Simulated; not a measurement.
# SiC (Moissanite 3C, F-43m) under uniaxial strain along [001], part 3 of 3

Wanted: the shifts of the zone-centre modes of SiC (Moissanite 3C, F-43m) with strain.

DFT LDA, scalar-relativistic, plane waves, PAW; PAW set soft_1.

So far, highest optical mode at the zone centre (no LO-TO term) (cm⁻¹): step 4 (zone-centre response at rest) 798; step 6 (strain 4 %) 782.

**8. Modes of this member: uniaxial strain of -4 % along [001]**

The zone-centre modes follow for uniaxial strain of -4 % along [001], with the response to a field.

File input.yaml:

```yaml
crystal:
  lattice:
    - [0.0, 2.1893940592, 2.077952764]
    - [2.1893940592, 0.0, 2.077952764]
    - [2.1893940592, 2.1893940592, 0.0]
  atoms:
    - { symbol: C, position: [0.75, 0.75, 0.75] }
    - { symbol: Si, position: [0.0, 0.0, 0.0] }
kpoints:
  mp_grid: { grid: [12, 12, 12] }
hamiltonian:
  xc: lda
  pseudopotentials: { kind: paw, paw: { folder: soft_1 }, xc_functional: pbe }
scf:
  occupations: { method: fixed }
output:
  eigenvalues: true
phonons:
  method: dfpt
  dielectric: true
  rigid_motions: translations
```

The run is started by

```
> dft run input.yaml --threads 4 --pin off --max-ram 10240MiB --backend cpu --events-out ev --progress --plain --runs-dir out
```

Numbers of over 12 decimals in the logs are rounded to 6 here.

Log:

```text
[...]
Crystal: 2 atoms, lattice volume = 19.921 Å³
Basis set: ecut = 420 eV, 371 PW (Γ), exchange–correlation on 48×48×48 points (8 copies of the dense FFT grid, shifted against one another)
Bands: 8, of which v1, the nominal top of the filled ones, is band 4 counted from 1 (3 counted from 0)
Symmetry: 8 space group operations
k-points: 868 of 1728 (irreducible under 1 space group operation, time reversal used)
[...]
optical modes at Γ + LO–TO along q̂ = [1.0000, 0.0000, 0.0000]:
      ω (cm⁻¹)  modes    IR ((D/Å)²/amu)
[...]
optical modes at Γ + LO–TO along q̂ = [0.0000, 1.0000, 0.0000]:
      ω (cm⁻¹)  modes    IR ((D/Å)²/amu)
[...]
815.49      1            21.3290
        996.36      1            21.3290
  optical modes at Γ + LO–TO along q̂ = [0.0000, 0.0000, 1.0000]:
      ω (cm⁻¹)  modes    IR ((D/Å)²/amu)
        815.49      2            42.6581
        977.24      1            19.7937
[key lines of the parts left out:]
SCF converged after 8 iterations
Free energy (F): -852.173043 eV
Fermi energy:    9.960603 eV
```

It took 28 s on 4 threads of Arm Neoverse V2, shared host; peak memory 0.89 GiB; 1.7 min of CPU time.

This step gave:

| Property | Result |
| --- | --- |
| sum-rule residual before enforcement | 8.75e-5 eV/Å² |
| miss of the charge sum rule | 5.31e-4 e |
| estimated error of the dielectric tensor | 0.01896 |
| estimated error of the Born charges | 0.009268 e |
| highest optical mode at the zone centre (no LO-TO term) | 815.5 cm⁻¹ |
| lowest optical zone-centre mode | 802.1 cm⁻¹ |
| mean high-frequency dielectric constant | 6.913 |
| largest Born charge (third of the trace) | -2.755 e |
| mean static dielectric constant | 10.3 |
| top of the zone-centre spectrum with the field | 996.4 cm⁻¹ |

Without the LO-TO term. Patterns of degenerate modes are one choice out of their space. The modes at Γ (shares of kinetic energy by element, %):

| mode | frequency (cm⁻¹) | symmetry | C % | Si % |
| --- | --- | --- | --- | --- |
| 1 | 0.0 | acoustic | 30 | 70 |
| 2 | 0.0 | acoustic | 30 | 70 |
| 3 | 0.0 | acoustic | 30 | 70 |
| 4 | 802.1 | B2 | 70 | 30 |
| 5 | 815.5 | E | 70 | 30 |
| 6 | 815.5 | E | 70 | 30 |

Transverse modes. Infrared lines, with heights relative to the strongest:

| position (cm⁻¹) | label | relative intensity |
| --- | --- | --- |
| 802 | B2 | 46 |
| 816 | E | 100 |

Without the LO-TO term the lowest optical mode is real, 802 cm⁻¹, and the highest lies at 815.5 cm⁻¹.

Between step 4 and this run (strain -4 %) the value for the highest optical mode at the zone centre (no LO-TO term) moves from 798 cm⁻¹ to 815 cm⁻¹ (+2 %).

**9. The series together**

The members are set side by side, also those not shown above.

Stress is positive in compression; energies are extrapolated to zero smearing, and E0 is that at rest; the axis is the direction of the strain; the edges not held and the atoms are relaxed in each cell. State of the crystal along the series:

| strain (%) | stress along the axis (GPa) | free strain along [100] (%) | free strain along [010] (%) | E - E0 (meV/atom) | gap on mesh (eV) | ε∞ along the axis | ε∞ across the axis, mean | ε0 along the axis | ε0 across the axis, mean | largest Born charge in size, a third of the trace (e) | top mode with the field, highest of q along x, y and z (cm⁻¹) |
| --- | --- | --- | --- | --- | --- | --- | --- | --- | --- | --- | --- |
| -4 | 12.13 | 1.149 | 1.149 | 16.04 | 0.7498 | 6.802 | 6.968 | 10.1 | 10.4 | 2.755 | 996.4 |
| -3 | 9.301 | 0.8429 | 0.8429 | 9.116 | 0.8854 | 6.82 | 6.95 | 10.12 | 10.36 | 2.747 | 991.1 |
| -2 | 6.332 | 0.5493 | 0.5493 | 4.101 | 1.022 | 6.846 | 6.937 | 10.16 | 10.33 | 2.74 | 985.4 |
| -1 | 3.228 | 0.2681 | 0.2681 | 1.039 | 1.161 | 6.88 | 6.927 | 10.22 | 10.31 | 2.735 | 979.5 |
| 0 | -4.44e-5 | 0 | 0 | 0 | 1.301 | 6.921 | 6.921 | 10.3 | 10.3 | 2.731 | 973.3 |
| 1 | -3.348 | -0.2537 | -0.2537 | 1.051 | 1.238 | 6.97 | 6.918 | 10.39 | 10.3 | 2.728 | 970.6 |
| 2 | -6.795 | -0.4955 | -0.4955 | 4.23 | 1.177 | 7.027 | 6.918 | 10.51 | 10.3 | 2.727 | 967.4 |
| 3 | -10.34 | -0.724 | -0.724 | 9.584 | 1.117 | 7.092 | 6.922 | 10.63 | 10.32 | 2.725 | 963.3 |
| 4 | -13.96 | -0.939 | -0.939 | 17.14 | 1.06 | 7.165 | 6.929 | 10.78 | 10.34 | 2.725 | 958.6 |

Without the LO-TO term; optical modes are counted from below at rest and tracked from member to member by their patterns, and modes that stay within 0.3 cm⁻¹ of each other stand once; labels, where given, are those at rest; the edges not held and the atoms are relaxed in each cell. Optical modes along the series:

| strain (%) | optical mode 1 T2, doublet (cm⁻¹) | optical mode 2 T2, singlet (cm⁻¹) |
| --- | --- | --- |
| -4 | 815.5 | 802.1 |
| -3 | 811.7 | 802.2 |
| -2 | 807.5 | 801.5 |
| -1 | 802.9 | 800 |
| 0 | 797.8 | 797.8 |
| 1 | 792.4 | 794.8 |
| 2 | 786.6 | 791.1 |
| 3 | 780.5 | 786.7 |
| 4 | 774.1 | 781.5 |

Value and slope at zero strain of a cubic (a lower polynomial where under five rows exist) through the rows within 2 % of rest. Slopes at rest:

| mode | frequency (cm⁻¹) | shift per percent of strain (cm⁻¹) | shift per GPa of compressive stress (cm⁻¹) |
| --- | --- | --- | --- |
| optical mode 1 T2, doublet | 797.8 | -5.24 | 1.59 |
| optical mode 2 T2, singlet | 797.8 | -2.59 | 0.79 |

**10. Results**

```
members                                                          : 9
highest optical mode at the zone centre (no LO-TO term), at rest : 797.8 cm⁻¹
Young’s modulus along [001]                                      : 329 GPa
optical mode 1 T2, doublet, shift per percent                    : -5.24 cm⁻¹
optical mode 2 T2, singlet, shift per percent                    : -2.59 cm⁻¹
```

The stress changes by 3.29 GPa for each percent, a Young’s modulus of 329 GPa along [001]. For each percent the free edge responds with -0.26 %. The strain lowers the symmetry: the level at 797.8 cm⁻¹ splits, into 815.5 and 802.1 cm⁻¹ at -4 %. Within 2 % of rest optical mode 2 T2, singlet bends away from a straight line, so a single slope holds only near rest. The fastest shift in the table of slopes is -5.2 cm⁻¹ for each percent (optical mode 1 T2, doublet), or 1.6 cm⁻¹ for each GPa of compressive stress. For small strain, the measured shift of a line that Raman or infrared light can see, divided by its slope, estimates the stress, if the state of stress is of this kind. For infrared-active modes these slopes hold for the transverse lines; longitudinal ones carry the field and shift otherwise. These are harmonic frequencies at zero temperature: anharmonic shifts, linewidths and thermal expansion are left out. The PAW files were made for PBE; the program adapts parts of them to the functional of the run, but their partial waves stay those of PBE, an approximation that was not tested in this session. Only the zone centre was solved, so an instability at another wavevector cannot show here.

[Logs are printed without paths, hosts, clocks, repeated set-up lines and the standing remarks that a program may print on its own settings, such as how far it seeks lower states.]

[Hosts, paths, dates, database ids (printed as entryN), source tags and the programs' standing remarks are cut or masked in the printed files.]
